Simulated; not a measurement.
## CrSBr: orbital moments and g values

Aim: the g tensor that the resonance of CrSBr should show and the anisotropy of its spins, with the hyperfine coupling at the magnetic ion.

Program: an electronic-structure code. Level of theory: DFT, PBE+U, plane-wave PAW, PAW set soft_2, collinear spin, scalar-relativistic. Results are calculated unless marked as measured.

In doubt: where a d or f shell is part filled, a hybrid can land on a higher state (in some of the runs), so the values of those runs are not to be relied on.

**1. The starting structure**

Symmetry: Pmmn, No. 59, orthorhombic system. The conventional cell has a = 3.540 Å, b = 4.755 Å, c = 8.394 Å, α = 90.00°, β = 90.00°, γ = 90.00°. Nearest to Br lie 2 Cr at 2.51 Å. Nearest to Cr lie 4 S at 2.39 to 2.42 Å and 2 Br at 2.51 Å. Nearest to S lie 4 Cr at 2.39 to 2.42 Å. Farther neighbours and most contacts between anions are not listed.

The structure is a relaxed one from the Materials Project, so its cell can be off by a few per cent.

The 2 Cr moments of the cell that is run start parallel. In a paramagnet exchange averages the ions' tensors into one line, which the cell's tensor stands for; it tells nothing where the spins pair up instead.

**2. The main run**

One collinear run gives the spin density, also at the nuclei; a second pass then couples the two spin channels by spin-orbit coupling for several directions of the moment, which gives orbital moments and direction energies. U = 3.5 eV on Cr is meant to offset the tendency of semilocal functionals to spread the spin.

Input file input.yaml:

```yaml
crystal:
  lattice:
    - [3.54045614, 0.0, 0.0]
    - [0.0, 4.75547185, 0.0]
    - [0.0, 0.0, 8.39404235]
  atoms:
    - { symbol: Br, position: [0.5, 0.5, 0.33404214] }
    - { symbol: Br, position: [0.0, 0.0, 0.66595786] }
    - { symbol: Cr, position: [0.0, 0.5, 0.1212566], spin: 3.0 }
    - { symbol: Cr, position: [0.5, 0.0, 0.8787434], spin: 3.0 }
    - { symbol: S, position: [0.0, 0.0, 0.07049857] }
    - { symbol: S, position: [0.5, 0.5, 0.92950143] }
magnetization:
  spin_polarized: true
kpoints:
  mp_grid: { grid: [5, 4, 2] }
scf:
  lower_state_search: "off"
  occupations: { method: fermi_dirac, width: 0.01 }
hamiltonian:
  xc: pbe
  hubbard: [{ species: Cr, l: d, u_eff: 3.5 }]
output:
  efg:
    contact_densities: true
    quadrupole_moments_barn: { Br: 0.2579, Cr: -0.15, S: -0.0694 }
  forces: true
  eigenstates:
    nscf_kmesh: { grid: [5, 4, 2] }
    top_band: c58
    magnetocrystalline_anisotropy:
      directions:
# [... lines on directions and stored grids left out ...]
```

Started as:

```
dft run input.yaml --threads 4 --pin off --max-ram 8192MiB --backend cpu --events-out ev --progress --plain --runs-dir out
```

Numbers of over 12 decimals in the logs are rounded to 6 here.

The log of the run:

```text
[...]
Engine: dft, aarch64-unknown-linux-gnu
Pseudopotentials: kind: paw
Pseudopotential: Br, paw, valence charge 7, recommended cutoff 420 eV (normal), Br.paw
Pseudopotential: Cr, paw, valence charge 14, recommended cutoff 420 eV (normal), Cr.paw
Pseudopotential: S, paw, valence charge 6, recommended cutoff 420 eV (normal), S.paw
Functional definition: PBE
  parameter kappa = 0.804
  parameter beta = 0.066725
  exchange = pbe_x(kappa = kappa, mu = beta*pi^2/3)
  correlation = pbe_c(beta = beta)
Crystal: 6 atoms, lattice volume = 141.327 Å³
Basis set: ecut = 420 eV, 2721 PW (Γ), exchange–correlation on 48×64×120 points (8 copies of the dense FFT grid, shifted against one another)
Bands: 36, of which v1, the nominal top of the filled ones, is band 27 counted from 1 (26 counted from 0)
Symmetry: 8 space group operations
Space group: Pmmn (ITA 59), of the structure as read, at distance tolerance 5.2e-5 Å
Magnetic group: BNS 59.405 (UNI 503), of the structure as read, at distance tolerance 5.2e-5 Å
k-points: 18 of 40
Non-local potential: Br, projectors of the file, l = 0: 2, l = 1: 2, l = 2: 2
Non-local potential: Cr, projectors of the file, l = 0: 3, l = 1: 2, l = 2: 3, l = 3: 1
Non-local potential: S, projectors of the file, l = 0: 2, l = 1: 2, l = 2: 2
PAW form: soft (Blöchl's): semilocal exchange-correlation on the pseudo side does not see the compensation charge
PAW one-centre angular grid: Br, 110 points (default); XC on 64 Gauss nodes
PAW one-centre angular grid: Cr, 590 points (default); XC on 64 Gauss nodes
PAW one-centre angular grid: S, 110 points (default); XC on 64 Gauss nodes
Initial density: superposition of atomic densities (chi_scale 0.1, normalization cell, long waves kept (reshape's long-wave potential 0.92 eV rms))
Starting moments: Σ|m| = 6 μB on 2 of 6 sites
Initial wavefunctions: pseudopotential atomic-orbital guess
Functional: x = pbe(κ = 0.804, μ = 0.219515), c = pbe(β = 0.066725)
SCF iter   1: F=—  HF=-14132.329683 eV  |F-HF|=—  |Δ(HF+E_count)|=         —  Δρ=8.59e-2 (↑8.59e-2 ↓3.53e-2)  dr2=7.65e1  dr2_m=2.40e0  M=6.000 μB ∫|m|=8.658 μB  β_m=0.30  ethr=3.10e-3  ⟨swp⟩=10.5  Hψ=6722  notcnv=0
preconditioner: auto → Resta (q_TF=auto, 2.324 Å⁻¹)  ε∞=6.6  [insulator: Δε(μ)=0.031 eV  Ē_g=8.147 eV  σ=0.010 eV  W_gap=0.61  n_scr=30 (ndim 8)  ℏωp=19.3 eV  f_vac=0.092  D(μ)=1.21/eV (n_scr^D=2)  ε∞_Penn≈6.6]
spin=Collinear: Resta preconditioning applied to the charge; magnetization (m = ρ↑ − ρ↓) channel mixes plain (no charge-response kernel on spin).
SCF iter   2: F=—  HF=-14126.976913 eV  |F-HF|=—  |Δ(HF+E_count)|=    5.35e0  Δρ=3.97e-2 (↑2.97e-2 ↓3.97e-2)  dr2=8.15e0  dr2_m=2.69e-1  M=6.000 μB ∫|m|=7.339 μB  β_m=0.30  ethr=3.10e-3  ⟨swp⟩=3.3  Hψ=3083  notcnv=0  defer=63
preconditioner: auto → Kerker (q_TF=auto, 2.324 Å⁻¹)  [metal: Δε(μ)=0.011 eV  Ē_g=9.011 eV  σ=0.010 eV  W_gap=0.25  n_scr=30 (ndim 8)  ℏωp=19.3 eV  f_vac=0.072  D(μ)=3.01/eV (n_scr^D=16)]
spin=Collinear: Kerker preconditioning applied to the charge; magnetization (m = ρ↑ − ρ↓) channel mixes plain (no charge-response kernel on spin).
SCF iter   3: F=—  HF=-14126.462132 eV  |F-HF|=—  |Δ(HF+E_count)|=   5.15e-1  Δρ=2.42e-2 (↑1.78e-2 ↓2.42e-2)  dr2=3.48e0  dr2_m=3.78e-1  M=6.000 μB ∫|m|=7.713 μB  β_m=0.30  ethr=3.10e-3  ⟨swp⟩=2.8  Hψ=2834  notcnv=0  defer=60
Mixer restart at iter 3: flushing history
spin-set hold released at iteration 3 (the charge has settled, or the pull on large starting moments outlasts its swing): the magnetisation degrees of freedom join the quasi-Newton model from the next iteration; the mixer history was flushed
SCF iter   4: F=—  HF=-14126.541014 eV  |F-HF|=—  |Δ(HF+E_count)|=   7.89e-2  Δρ=1.72e-2 (↑1.48e-2 ↓1.72e-2)  dr2=2.28e0  dr2_m=2.17e-1  M=6.000 μB ∫|m|=7.709 μB  β_m=0.65  ethr=3.10e-3  ⟨swp⟩=2.0  Hψ=1558  notcnv=0  defer=60
SCF iter   5: F=—  HF=-14126.568093 eV  |F-HF|=—  |Δ(HF+E_count)|=   2.71e-2  Δρ=7.43e-3 (↑7.43e-3 ↓2.61e-3)  dr2=4.02e-1  dr2_m=1.65e-2  M=6.000 μB ∫|m|=7.573 μB  β_m=0.62  ethr=3.10e-3  ⟨swp⟩=2.5  Hψ=2020  notcnv=0  defer=61
SCF iter   6: F=—  HF=-14126.522963 eV  |F-HF|=—  |Δ(HF+E_count)|=   4.51e-2  Δρ=3.58e-3 (↑2.69e-3 ↓3.58e-3)  dr2=2.49e-1  dr2_m=3.28e-3  M=6.000 μB ∫|m|=7.591 μB  β_m=0.81  ethr=7.45e-4  ⟨swp⟩=2.3  Hψ=2026  notcnv=0  defer=69
SCF iter   7: F=—  HF=-14126.505985 eV  |F-HF|=—  |Δ(HF+E_count)|=   1.70e-2  Δρ=2.93e-3 (↑2.93e-3 ↓1.33e-3)  dr2=8.65e-2  dr2_m=2.02e-3  M=6.000 μB ∫|m|=7.507 μB  β_m=0.88  ethr=4.62e-4  ⟨swp⟩=2.4  Hψ=1768  notcnv=0  defer=70
SCF iter   8: F=—  HF=-14126.495046 eV  |F-HF|=—  |Δ(HF+E_count)|=   1.09e-2  Δρ=6.90e-4 (↑6.90e-4 ↓5.68e-4)  dr2=3.48e-3  dr2_m=1.72e-4  M=6.000 μB ∫|m|=7.471 μB  β_m=0.94  ethr=1.60e-4  ⟨swp⟩=2.1  Hψ=2074  notcnv=0  defer=72
SCF iter   9: F=—  HF=-14126.497614 eV  |F-HF|=—  |Δ(HF+E_count)|=   2.57e-3  Δρ=2.52e-4 (↑2.43e-4 ↓2.52e-4)  dr2=5.39e-4  dr2_m=5.70e-6  M=6.000 μB ∫|m|=7.473 μB  β_m=0.97  ethr=6.44e-6  ⟨swp⟩=2.0  Hψ=2214  notcnv=0  defer=72
SCF iter  10: F=—  HF=-14126.498243 eV  |F-HF|=—  |Δ(HF+E_count)|=   6.29e-4  Δρ=3.07e-4 (↑3.07e-4 ↓8.19e-5)  dr2=2.30e-4  dr2_m=1.98e-5  M=6.000 μB ∫|m|=7.485 μB  β_m=0.99  ethr=9.99e-7  ⟨swp⟩=2.2  Hψ=2200  notcnv=0  defer=72
SCF iter  11: F=—  HF=-14126.498292 eV  |F-HF|=—  |Δ(HF+E_count)|=   4.96e-5  Δρ=6.22e-5 (↑6.22e-5 ↓1.95e-5)  dr2=9.36e-6  dr2_m=9.86e-7  M=6.000 μB ∫|m|=7.487 μB  β_m=0.98  ethr=4.25e-7  ⟨swp⟩=2.0  Hψ=1887  notcnv=0  defer=72
SCF iter  12: F=—  HF=-14126.498303 eV  |F-HF|=—  |Δ(HF+E_count)|=   1.12e-5  Δρ=1.11e-5 (↑7.60e-6 ↓1.11e-5)  dr2=4.25e-7  dr2_m=2.59e-8  M=6.000 μB ∫|m|=7.488 μB  β_m=0.99  ethr=1.73e-8  ⟨swp⟩=2.4  Hψ=2197  notcnv=0  defer=72
SCF iter  13: F=—  HF=-14126.498304 eV  |F-HF|=—  |Δ(HF+E_count)|=   3.72e-7  Δρ=9.32e-6 (↑9.32e-6 ↓1.74e-6)  dr2=1.83e-7  dr2_m=2.30e-8  M=6.000 μB ∫|m|=7.489 μB  β_m=1.00  ethr=1.85e-10  ⟨swp⟩=18.4  Hψ=10717  notcnv=0
iter 14 met the thresholds in force, and the SCF goes on: an eigenvalue changes by 0.93 meV, over its tolerance of 0.50 meV (output.eigenvalues, Limitations)
SCF iter  14: F=-14126.498304 eV  HF=-14126.498304 eV  |F-HF|=3.81e-8  |Δ(HF+E_count)|=   9.15e-9  Δρ=4.78e-6 (↑4.78e-6 ↓8.32e-7)  dr2=4.64e-8  dr2_m=5.96e-9  M=6.000 μB ∫|m|=7.489 μB  β_m=1.00  ethr=1.85e-10  ⟨swp⟩=8.0  Hψ=7360  notcnv=0
SCF iter  15: F=-14126.498304 eV  HF=-14126.498304 eV  |F-HF|=6.91e-10  |Δ(HF+E_count)|=   1.74e-9  Δρ=8.24e-7 (↑8.24e-7 ↓2.18e-7)  dr2=1.48e-9  dr2_m=2.54e-10  M=6.000 μB ∫|m|=7.489 μB  ethr=8.59e-11  ⟨swp⟩=6.3  Hψ=7652  notcnv=0
SCF 1 converged in 15 iterations: F = -14126.498304 eV  dr2 = 1.48e-9
  greatest PAW one-centre occupation: 1.000 electrons in one spin orbital (limit 2), on the Cr atom at site 3 (counted from 0), in its partial waves of l = 0
NSCF: frozen V_eff on 18 k-points
Magnetocrystalline anisotropy: 0 of 18 k-points coupled
Magnetocrystalline anisotropy: 18 of 18 k-points coupled
SCF converged after 15 iterations
an eigenvalue changed by more than its tolerance at an iteration that met the thresholds in force, so the SCF went on 1 time: the last check found none over its tolerance
Magnetization: 6.0000 μB (30.0000 up, 24.0000 down)
Absolute magnetization: 7.4854 μB (∫|ρ↑−ρ↓|, with the PAW one-centre terms)
Spin contamination: 0.3067 ħ² per cell (⟨S²⟩ above its minimum at these occupations)
Per-site moments (μB) at R_I (Å): [(-0.065632, 1.037335), (-0.065632, 1.037335), (2.934446, 0.986946), (2.934446, 0.986946), (-0.215442, 0.986946), (-0.215442, 0.986946)]
Free energy (F): -14126.498304 eV
Harris-Foulkes:  -14126.498304 eV  (|F-HF|=6.91e-10)
Internal energy: -14126.498304 eV  (E = F + TS)
E sigma→0 (E₀):  -14126.498304 eV
Fermi energy:    5.439191 eV
[...]
--- Forces (eV/Å), atoms counted from 1 ---
  atom   1  Br     0.00000000     0.00000000     0.23876760
  atom   2  Br     0.00000000     0.00000000    -0.23876760
  atom   3  Cr     0.00000000     0.00000000     0.16628280
  atom   4  Cr     0.00000000     0.00000000    -0.16628280
  atom   5  S      0.00000000     0.00000000     0.14991995
  atom   6  S      0.00000000     0.00000000    -0.14991995
  max |Σ_I F_I| component: 2.78e-17 eV/Å
--- PAW observables at the nuclei: V_zz in 10²¹ V/m², potentials from the cell's mean, atoms counted from 1 ---
  atom   1  Br V_zz =   -25.816822   η = 0.0153   by run symmetry: allowed   C_q = -160.9936 MHz
            electrostatic potential = -4907.130718 V   contact ρ = 293243.036306 e/Å³   contact ρ_s (e/Å³): all electrons +0.213721, valence +0.327667
  atom   2  Br V_zz =   -25.816822   η = 0.0153   by run symmetry: allowed   C_q = -160.9936 MHz
            electrostatic potential = -4907.130718 V   contact ρ = 293243.036306 e/Å³   contact ρ_s (e/Å³): all electrons +0.213721, valence +0.327667
  atom   3  Cr V_zz =    +2.077444   η = 0.5165   by run symmetry: allowed   C_q = -7.5349 MHz
            electrostatic potential = -2854.084099 V   contact ρ = 76320.469690 e/Å³   contact ρ_s (e/Å³): all electrons -0.910050, valence +4.880446
  atom   4  Cr V_zz =    +2.077444   η = 0.5165   by run symmetry: allowed   C_q = -7.5349 MHz
            electrostatic potential = -2854.084099 V   contact ρ = 76320.469690 e/Å³   contact ρ_s (e/Å³): all electrons -0.910050, valence +4.880446
  atom   5  S  V_zz =    -1.876039   η = 0.6857   by run symmetry: allowed   C_q = +3.1482 MHz
            electrostatic potential = -1632.005576 V   contact ρ = 19766.544122 e/Å³   contact ρ_s (e/Å³): all electrons -1.203501, valence -1.246551
  atom   6  S  V_zz =    -1.876039   η = 0.6857   by run symmetry: allowed   C_q = +3.1482 MHz
            electrostatic potential = -1632.005576 V   contact ρ = 19766.544122 e/Å³   contact ρ_s (e/Å³): all electrons -1.203501, valence -1.246551
--- Band table (eV; the first three rows and the last of 36) ---
[...]
Occupation matrices written to <dir>
```

Wall time 39 s (4 threads of Arm Neoverse V2, shared host); peak memory 0.73 GiB; 2.5 min of CPU time.

The cell carries 6.00 μB, S = 3/2 on each ion. Cr (atom 3) has 4 S + 2 Br at 2.39 to 2.51 Å round it and 2.93 μB in its sphere.

From the anisotropy table, summed over the spheres:

| direction | energy (meV) | orbital moment (μB) | on atom 3 (μB) |
| --- | --- | --- | --- |
| [1 0 0] | 0.0000 | -0.0392 | -0.0126 |
| [0 1 0] | 0.1867 | -0.0203 | -0.0035 |
| [0 0 1] | -0.0126 | -0.0330 | -0.0116 |
| [1 1 0] | 0.0934 | -0.0298 | -0.0081 |
| [1 0 1] | -0.0064 | -0.0361 | -0.0121 |
| [0 1 1] | 0.0870 | -0.0267 | -0.0076 |
| [1 1 1] | 0.0580 | -0.0309 | -0.0093 |

With g(n) = 2.0023 + L(n)/S, L and S summed over the cell's ions (S = 3), fitted to a symmetric tensor and averaged over the point group, the principal values are:

| g | axis x | axis y | axis z |
| --- | --- | --- | --- |
| 1.9892 | 1.00 | 0.00 | 0.00 |
| 1.9913 | 0.00 | 0.00 | 1.00 |
| 1.9956 | 0.00 | 1.00 | 0.00 |

One ion alone (atom 3, its own sphere) gives 1.994, 1.995, 2.000. The cell's tensor adds the ligands' share.

The direction energies per ion, fitted to a tensor and divided by S(S − 1/2), give D = +0.519 cm⁻¹ (+15.6 GHz), E = +508 MHz.

Isotropic hyperfine couplings from the spin density at the nuclei:

| atom | nucleus | atoms with this value | A_iso (MHz) |
| --- | --- | --- | --- |
| 5 | ³³S | 2 | -20.4 |
| 1 | ⁸¹Br | 2 | 12.8 |
| 3 | ⁵³Cr | 2 | 11.4 |

The ion's own value rests on core polarisation and comes out too small in this program at this level.

**3. The ladder**

No level is known beforehand to be right for these quantities, so the functional, U, numerical settings, the datasets and the positions are varied. All functionals run on PAW datasets made for PBE.

Times are on 4 threads of Arm Neoverse V2, shared host.

| run | mesh | time | moment (μB) | g₁ | g₂ | g₃ | D (MHz) | A_iso ⁵³Cr (MHz) | A_iso ³³S (MHz) |
| --- | --- | --- | --- | --- | --- | --- | --- | --- | --- |
| PBE+U Cr 3.5 eV | 5×4×2 | 39 s | 3.00 | 1.9892 | 1.9913 | 1.9956 | 15558 | 11.4 | -20.4 |
| PBE | 5×4×2 | 37 s | 3.00 | 1.9927 | 1.9947 | 1.9981 | -8728 | 7.4 | -8.7 |
| LDA | 5×4×2 | 15 s | 3.00 | 1.9918 | 1.9948 | 1.9981 | 11863 | 6.9 | -9.6 |
| PBE+U Cr 2 eV | 5×4×2 | 36 s | 3.00 | 1.9910 | 1.9929 | 1.9969 | 5181 | 9.9 | -14.9 |
| PBE+U Cr 5 eV | 5×4×2 | 38 s | 3.00 | 1.9872 | 1.9896 | 1.9938 | 26916 | 12.7 | -27.1 |
| r2SCAN | 5×4×2 | 29 s | 3.00 | 1.9938 | 1.9950 | 1.9976 | 2393 | 2.6 | -12.7 |
| PBE+U Cr 3.5 eV, relaxed positions | 5×4×2 | 38 s | 3.00 | 1.9886 | 1.9908 | 1.9949 | 16241 | 12.0 | -20.6 |
| PBE+U Cr 3.5 eV, coarser mesh | 4×3×2 | 34 s | 3.00 | 1.9891 | 1.9910 | 1.9956 | 19092 | 11.8 | -21.6 |
| PBE+U Cr 3.5 eV, finer mesh | 7×5×3 | 40 s | 3.00 | 1.9892 | 1.9913 | 1.9955 | 15163 | 11.2 | -19.8 |
| PBE+U Cr 3.5 eV, 50 % more empty bands | 5×4×2 | 41 s | 3.00 | 1.9892 | 1.9913 | 1.9955 | 15800 | 11.4 | -20.4 |
| PBE+U Cr 3.5 eV, cutoff 750 eV | 5×4×2 | 50 s | 3.00 | 1.9892 | 1.9913 | 1.9955 | 15550 | 11.4 | -20.4 |
| PBE+U Cr 3.5 eV, cutoff 350 eV | 5×4×2 | 36 s | 3.00 | 1.9895 | 1.9916 | 1.9958 | 15586 | 11.4 | -20.4 |
| PBE+U Cr 3.5 eV, smearing 0.05 eV | 5×4×2 | 36 s | 3.00 | 1.9892 | 1.9913 | 1.9956 | 15601 | 11.4 | -20.4 |
| PBEsol+U Cr 3.5 eV | 5×4×2 | 38 s | 3.00 | 1.9889 | 1.9912 | 1.9954 | 18756 | 12.5 | -22.9 |
| PBE+U Cr 3.5 eV, JTH datasets | 5×4×2 | 54 s | 3.00 | 1.9901 | 1.9918 | 1.9959 | 15712 | 12.1 | -20.2 |
| HSE06 | 3×3×2 | 27 s | 3.00 | - | - | - | - | 19.5 | -17.9 |

**4. A poor choice and what it does**

One setting is now spoilt on purpose, to see whether the program objects and how far the results move.

input.yaml, as its differences from that of step 2:

```diff
@@ -29,3 +29,3 @@
     nscf_kmesh: { grid: [5, 4, 2] }
-    top_band: c58
+    top_band: c11
     magnetocrystalline_anisotropy:
```

The log of the run:

```text
[...]
[... 10 set-up lines as in the run before ...]
Crystal: 6 atoms, lattice volume = 141.327 Å³
Basis set: ecut = 420 eV, 2721 PW (Γ), exchange–correlation on 48×64×120 points (8 copies of the dense FFT grid, shifted against one another)
Bands: 36, of which v1, the nominal top of the filled ones, is band 27 counted from 1 (26 counted from 0)
[... 2 set-up lines as in the run before ...]
[...]
atom   4  Cr V_zz =    +2.077443   η = 0.5165   by run symmetry: allowed   C_q = -7.5349 MHz
            electrostatic potential = -2854.084099 V   contact ρ = 76320.469688 e/Å³   contact ρ_s (e/Å³): all electrons -0.910050, valence +4.880447
  atom   5  S  V_zz =    -1.876039   η = 0.6858   by run symmetry: allowed   C_q = +3.1482 MHz
            electrostatic potential = -1632.005577 V   contact ρ = 19766.544123 e/Å³   contact ρ_s (e/Å³): all electrons -1.203501, valence -1.246551
  atom   6  S  V_zz =    -1.876039   η = 0.6858   by run symmetry: allowed   C_q = +3.1482 MHz
            electrostatic potential = -1632.005577 V   contact ρ = 19766.544123 e/Å³   contact ρ_s (e/Å³): all electrons -1.203501, valence -1.246551
--- Band table (eV; the first three rows and the last of 36) ---
[...]
Occupation matrices written to <dir>
Error: eigenstates: no magnetocrystalline anisotropy is made: the bands end 6.8 eV over the Fermi level, and the spin–orbit coupling is known for bands that end 20 eV over it or higher: raise output.eigenstates.top_band. The table stands
[key lines of the parts left out:]
SCF converged after 15 iterations
Magnetization: 6.0000 μB (30.0000 up, 24.0000 down)
Free energy (F): -14126.498304 eV
Fermi energy:    5.439191 eV
```

Wall time 8.3 s (4 threads); peak memory 0.64 GiB.

The run ended with the error above. The fault: the empty bands end far under 20 eV over the Fermi level. The fix: ask for empty bands up to 20 eV above the Fermi level.

**5. Outcome**

```yaml
spin: S = 3/2 on Cr (as for Cr³⁺ d³), 4 S + 2 Br at 2.39 to 2.51 Å
g: 1.9892, 1.9913, 1.9956
d: +0.519 cm⁻¹ (+15.6 GHz)
e: +508 MHz
a_iso_on_s_atom_5: -20.4 MHz (³³S), unsettled: -27.1 to -8.7 over the runs
a_iso_on_br_atom_1: 12.8 MHz (⁸¹Br), unsettled: 5.1 to 28.4 over the runs
a_iso_on_cr_atom_3: 11.4 MHz (⁵³Cr), unsettled: 2.6 to 19.5 over the runs
```

As a paramagnet of local spins, CrSBr has S = 3/2 on each ion and g = 1.9892, 1.9913, 1.9956, with D = +0.519 cm⁻¹ (+15.6 GHz) (PBE+U Cr 3.5 eV); the run puts the contact coupling on Cr at 11 MHz. The shift is negative: in a shell less than half full the orbital moment opposes the spin. The mean g shift is -0.007 at U = 0 eV, -0.009 at U = 2 eV, -0.010 at U = 3.5 eV and -0.012 at U = 5 eV. The changes tried in mesh, the number of bands, cutoff and smearing move g by 0.0003 at most. Over the levels the principal g values move by up to 0.0066. Other datasets (JTH, at their own cutoff of 1230 eV) move it by 0.0008. The hybrid run has a coarser mesh, so its couplings may mix the effects of exchange and sampling. The ion's own sphere gives a mean shift of -0.006 against -0.010 for the cell: the other atoms add a large share of the orbital moment. Over the levels whose D holds up it spans -0.291 cm⁻¹ (-8.73 GHz) to +0.898 cm⁻¹ (+26.9 GHz); its main axis isn't the same at all levels. Relaxing the positions moves the mean g by -0.0006 and D from 15558 to 16241 MHz. Orbital moments are counted in the atomic spheres alone. The contact coupling of a d ion comes from core polarisation, which the runs underestimate, at times by more than half, by the functional and perhaps by the program's treatment of the core; the orbital part of the hyperfine coupling isn't included. The parallel pattern is a device, not a claim about the crystal's order. In it the couplings also hold the fields sent by neighbouring ions, which cancel in part in other patterns, so they aren't those of a dilute ion. In a concentrated magnet the direction energies also hold anisotropic exchange, and the dipolar anisotropy, which can be as large as this, is left out, so the crystal's easy axis can differ.

Not shown: 1 run that was refused and 1 run that did not converge.

[Logs are printed without paths, hosts, clocks, repeated set-up lines and the standing remarks that a program may print on its own settings, such as how far it seeks lower states.]

[Hosts, paths, dates, database ids (printed as entryN), source tags and the programs' standing remarks are cut or masked in the printed files.]

[A later check with an all-electron program, on Mn²⁺ in one crystal, gave about the same coupling, so for Mn the shortfall against experiment is probably not the program's treatment of the core; other ions were not checked so.]
